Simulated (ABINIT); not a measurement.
# SnS2 (Berndtite-2T): G0W0 with ABINIT, start to end

Wanted: ground state, empty states, screening and self-energy for SnS2 (Berndtite-2T).

Calculated with ABINIT 10.8.3; LDA and many-body steps on it, plane waves.

The database entry behind the starting cell differs from later determinations by our own check (c about 0.5 % short), so it need not match the best structure at ambient conditions.

## Step 1: The starting structure

The structure is trigonal, space group P-3m1 (No. 164). Conventional cell: a = 3.639 Å, b = 3.639 Å, c = 5.868 Å, α = 90.00°, β = 90.00°, γ = 120.00°. Nearest to Sn lie 6 S at 2.56 Å. Nearest to S lie 3 Sn at 2.56 Å. Farther neighbours and most contacts between anions are not listed.

The cell and positions come from the Crystallography Open Database and are kept as given unless a step says otherwise.

## Step 2: Ground state

This step: ABINIT 10.8.3; DFT, LDA, plane waves, norm-conserving pseudopotentials.

The ground-state density comes first.

File run.abi:

```
acell 3*1.0 Angstrom
rprim 
  3.639000000016 -0.000000000004 0.000000000000
  -1.819500000005 3.151466444388 0.000000000000
  0.000000000000 0.000000000000 5.868000000000
ntypat 2
znucl 50 16
natom 3
typat 1 2 2
xred 
  0.000000000000 0.000000000000 0.000000000000
  0.333333333333 0.666666666667 0.250000000000
  0.666666666667 0.333333333333 0.750000000000
pp_dirpath "pseudos"
pseudos "Sn.upf, S.upf"
ecut 38
ngkpt 6 6 4
nshiftk 1
shiftk 0 0 0
kptopt 1
chksymbreak 0
nband 22
occopt 1
tolvrs 1e-10
nstep 60
prtwf 0
optforces 0
optstress 0
indata_prefix "in"
outdata_prefix "out"
tmpdata_prefix "tmp"
```

Run with:

```bash
OMP_NUM_THREADS=1 mpirun -n 4 abinit run.abi > log
```

Numbers of over 12 decimals in the logs are rounded to 6 here.

The log of the run:

```text
.Version 10.8.3 of ABINIT. v10.8.2 released Aug 2026.

 Symmetries : space group P-3 m 1 (#164); Bravais hP (primitive hexag.)
================================================================================
 Values of the parameters that define the memory need of the present run
     intxc =       0    ionmov =       0      iscf =       7    lmnmax =       6
     lnmax =       6     mgfft =      64  mpssoang =       3    mqgrid =    3078
     natom =       3  nloc_mem =       1    nspden =       1   nspinor =       1
    nsppol =       1      nsym =      12    n1xccc =    2501    ntypat =       2
    occopt =       1   xclevel =       1
-    mband =          22        mffmem =           1         mkmem =           6
       mpw =        5137          nfft =      102400          nkpt =          24
================================================================================
  Rough estimation (10% accuracy) of disk space for files :
================================================================================

--------------------------------------------------------------------------------
------------- Echo of variables that govern the present computation ------------
--------------------------------------------------------------------------------
 -outvars: echo values of preprocessed input variables --------
            acell      1.8897261259E+00  1.8897261259E+00  1.8897261259E+00 Bohr

      chksymbreak           0
             ecut      3.80000000E+01 Hartree
-          fftalg         312

              ixc       -1012
              kpt      0.00000000E+00  0.00000000E+00  0.00000000E+00
                       1.66666667E-01  0.00000000E+00  0.00000000E+00
                       3.33333333E-01  0.00000000E+00  0.00000000E+00
                       5.00000000E-01  0.00000000E+00  0.00000000E+00
                       1.66666667E-01  1.66666667E-01  0.00000000E+00
                       3.33333333E-01  1.66666667E-01  0.00000000E+00
                       3.33333333E-01  3.33333333E-01  0.00000000E+00
                       0.00000000E+00  0.00000000E+00  2.50000000E-01
                       1.66666667E-01  0.00000000E+00  2.50000000E-01
   [... 13 further rows ...]
                       3.33333333E-01  1.66666667E-01  5.00000000E-01
                       3.33333333E-01  3.33333333E-01  5.00000000E-01
         kptrlatt        6    0    0      0    6    0      0    0    4
          kptrlen      4.12602802E+01
P           mkmem           6
            natom           3
            nband          22
            ngfft          40      40      64
             nkpt          24
            nstep          60
             nsym          12
           ntypat           2
              occ      2.000000  2.000000  2.000000  2.000000  2.000000  2.000000
                       2.000000  2.000000  2.000000  2.000000  2.000000  2.000000
                       2.000000  2.000000  2.000000  2.000000  2.000000  0.000000
                       0.000000  0.000000  0.000000  0.000000
        optforces           0
        optstress           0
            prtwf           0
            rprim      3.6390000000E+00 -4.0000000000E-12  0.0000000000E+00
[...]
spgroup         164

           tolvrs      1.00000000E-10

             xred      0.0000000000E+00  0.0000000000E+00  0.0000000000E+00
[...]
znucl       50.00000   16.00000

================================================================================

 chkinp: Checking input parameters for consistency.

================================================================================
== DATASET  1 ==================================================================
-   mpi_nproc: 4, omp_nthreads: 1 (-1 if OMP is not activated)

--- !DatasetInfo
iteration_state: {dtset: 1, }
dimensions: {natom: 3, nkpt: 24, mband: 22, nsppol: 1, nspinor: 1, nspden: 1, mpw: 5137, }
cutoff_energies: {ecut:  38.0, pawecutdg:  -1.0, }
electrons: {nelect:   3.40000000E+01, charge:   0.00000000E+00, occopt:   1.00000000E+00, tsmear:   1.00000000E-02, }

 Real(R)+Recip(G) space primitive vectors, cartesian coordinates (Bohr,Bohr^-1):
 R(1)=  6.8767134  0.0000000  0.0000000  G(1)=  0.1454183  0.0839573  0.0000000
 R(2)= -3.4383567  5.9554085  0.0000000  G(2)=  0.0000000  0.1679146  0.0000000
 R(3)=  0.0000000  0.0000000 11.0889129  G(3)=  0.0000000  0.0000000  0.0901802
 Unit cell volume ucvol=  4.5413131E+02 bohr^3
 Angles (23,13,12)=  9.00000000E+01  9.00000000E+01  1.20000000E+02 degrees

 getcut: wavevector=  0.0000  0.0000  0.0000  ngfft=  40  40  64
         ecut(hartree)=     38.000   => boxcut(ratio)=   2.07986

--- Pseudopotential description ------------------------------------------------
- Sn Generated using ONCVPSP code by D. R. Hamann
- 50.00000  22.00000  180309                  znucl, zion, pspdat
12 -1012 2 -1 1608                            pspcod,pspxc,lmax,lloc,mmax
     nproj     2     2     2
  pspatm : epsatm=   27.51067946
         --- l  ekb(1:nproj) -->
[...]
pspatm: atomic psp has been read  and splines computed

- S Generated using ONCVPSP code by D. R. Hamann
- 16.00000   6.00000  180309                  znucl, zion, pspdat
12 -1012 2 -1 1132                            pspcod,pspxc,lmax,lloc,mmax
     nproj     2     2     2
  pspatm : epsatm=    8.64647033
         --- l  ekb(1:nproj) -->
[...]
pspatm: atomic psp has been read  and splines computed

   1.52332308E+03                                ecore*ucvol(ha*bohr**3)
--------------------------------------------------------------------------------

_setup2: Arith. and geom. avg. npw (full set) are    5081.979    5081.955

================================================================================

--- !BeginCycle
iteration_state: {dtset: 1, }
solver: {iscf: 7, nstep: 60, nline: 4, wfoptalg: 0, }
tolerances: {tolvrs: 1.00E-10, }

     iter   Etot(hartree)      deltaE(h)  residm     vres2
 ETOT  1  -243.14732806437    -2.431E+02 3.495E-01 3.006E+02
 ETOT  2  -243.63675502134    -4.894E-01 1.898E-02 7.299E+01
 ETOT  3  -243.64473923721    -7.984E-03 8.019E-03 7.657E-01
 ETOT  4  -243.64479361274    -5.438E-05 3.335E-03 3.727E-02
 ETOT  5  -243.64479704691    -3.434E-06 3.188E-03 3.444E-03
 ETOT  6  -243.64479830187    -1.255E-06 5.236E-04 3.074E-05
 ETOT  7  -243.64479830453    -2.667E-09 7.961E-04 2.126E-05
 ETOT  8  -243.64479830615    -1.615E-09 9.090E-05 1.573E-07
 ETOT  9  -243.64479830613     1.651E-11 1.429E-04 1.189E-09
 ETOT 10  -243.64479830613    -1.904E-12 3.793E-05 8.581E-11

 At SCF step   10       vres2   =  8.58E-11 < tolvrs=  1.00E-10 =>converged.

--- !ResultsGS
iteration_state: {dtset: 1, }
comment   : Summary of ground state results
lattice_vectors:
- [  6.8767134,  -0.0000000,   0.0000000, ]
- [ -3.4383567,   5.9554085,   0.0000000, ]
- [  0.0000000,   0.0000000,  11.0889129, ]
lattice_lengths: [   6.87671,    6.87671,   11.08891, ]
lattice_angles: [ 90.000,  90.000, 120.000, ] # degrees, (23, 13, 12)
lattice_volume:   4.5413131E+02
convergence: {deltae: -1.904E-12, res2:  8.581E-11, residm:  3.793E-05, diffor:  0.000E+00, }
etotal    :  -2.43644798E+02
entropy   :   0.00000000E+00
fermie    :   1.71947072E-01
cartesian_stress_tensor: null
pressure_GPa: null
xred      :
- [  0.0000E+00,   0.0000E+00,   0.0000E+00, Sn]
- [  3.3333E-01,   6.6667E-01,   2.5000E-01,  S]
- [  6.6667E-01,   3.3333E-01,   7.5000E-01,  S]
cartesian_forces: null
force_length_stats: {min: null, max: null, mean: null, }

 Integrated electronic density in atomic spheres:
 ------------------------------------------------
 Atom  Sphere_radius  Integrated_density
[...]
2        2.00000          3.85715620
    3        2.00000          3.85715620
================================================================================

 ----iterations are completed or convergence reached----

 Mean square residual over all n,k,spin=   18.391E-08; max=  37.926E-06
 reduced coordinates (array xred) for    3 atoms
       0.000000000000      0.000000000000      0.000000000000
       0.333333333333      0.666666666667      0.250000000000
       0.666666666667      0.333333333333      0.750000000000
 rms dE/dt=  0.0000E+00; max dE/dt=  0.0000E+00; dE/dt below (all hartree)
    1       0.000000000000      0.000000000000      0.000000000000
    2       0.000000000000      0.000000000000      0.000000000000
    3       0.000000000000      0.000000000000      0.000000000000

 cartesian coordinates (angstrom) at end:
    1      0.000000     0.000000     0.000000
    2      2e-12     2.100978     1.467000
    3      1.819500     1.050489     4.401000
 length scales=  1.889726125908  1.889726125908  1.889726125908 bohr
              =  1.000000000000  1.000000000000  1.000000000000 angstroms
 prteigrs : about to open file out_EIG
 Fermi (or HOMO) energy (hartree) =   0.17195   Average Vxc (hartree)=  -0.37695
 Eigenvalues (hartree) for nkpt=  24  k points:
 kpt#   1, nband= 22, wtk=  0.00694, kpt=  0.0000  0.0000  0.0000 (reduced coord)
  -4.55288   -2.93252   -2.93252   -2.93227   -0.59677   -0.59677   -0.59483   -0.59384
  -0.59384   -0.33940   -0.26043   -0.04064    0.14707    0.14707    0.15794    0.15794
   0.17195    0.23508    0.29847    0.36542    0.36542    0.49470
 prteigrs : prtvol=0 or 1, do not print more k-points.

--- !EnergyTerms
iteration_state     : {dtset: 1, }
comment             : Components of total free energy in Hartree
kinetic             :  8.47731570640159E+01
hartree             :  1.00315748273631E+02
xc                  : -3.31594956438772E+01
Ewald energy        : -1.11605022302957E+02
psp_core            :  3.35436697286775E+00
local_psp           : -2.83735517091652E+02
non_local_psp       : -3.58803557816229E+00
total_energy        : -2.43644798306135E+02
total_energy_eV     : -6.62991271353236E+03
band_energy         : -3.28612212849182E+01

== END DATASET(S) ==============================================================
================================================================================

 -outvars: echo values of variables after computation  --------
           etotal     -2.4364479831E+02
            nband          22
             nkpt          24
          spgroup         164
 [... the other variables as echoed above ...]

 Calculation completed.
```

Elapsed: 26 s, on 4 MPI ranks of Arm Neoverse V1, shared host; peak memory 0.35 GiB; 1.7 min of CPU time.

Numbers from this step:

```yaml
total_energy: -6629.9127 eV
gap: 1.276 eV
k_of_the_valence_top: 0, 0, 0
k_of_the_conduction_bottom: 0.5, 0, 0.25
least_direct_gap: 1.718 eV
```

The gap is indirect, with the least direct gap 0.44 eV higher.

[end of part 1 of 3]

[Paths, hosts, dates, memory and timing lines, banners, echoed tables and standing remarks are left out of the program output.]

[Logs are printed without paths, hosts, clocks, repeated set-up lines and the standing remarks that a program may print on its own settings, such as how far it seeks lower states.]

[Runs of the session that timed out or met a known fault of the program may be left out.]

[Hosts, paths, dates, database ids (printed as entryN), source tags and the programs' standing remarks are cut or masked in the printed files.]

[G0W0 gaps are taken among the corrected bands and points alone; a level outside them can change the order at an edge.]

[Where the unnamed code stands beside ABINIT at settings called matched, ABINIT's density can come from a denser mesh and the files from another edition; pairs whose starting gaps differed by over 0.03 eV were left out, so agreement reads better than it is.]
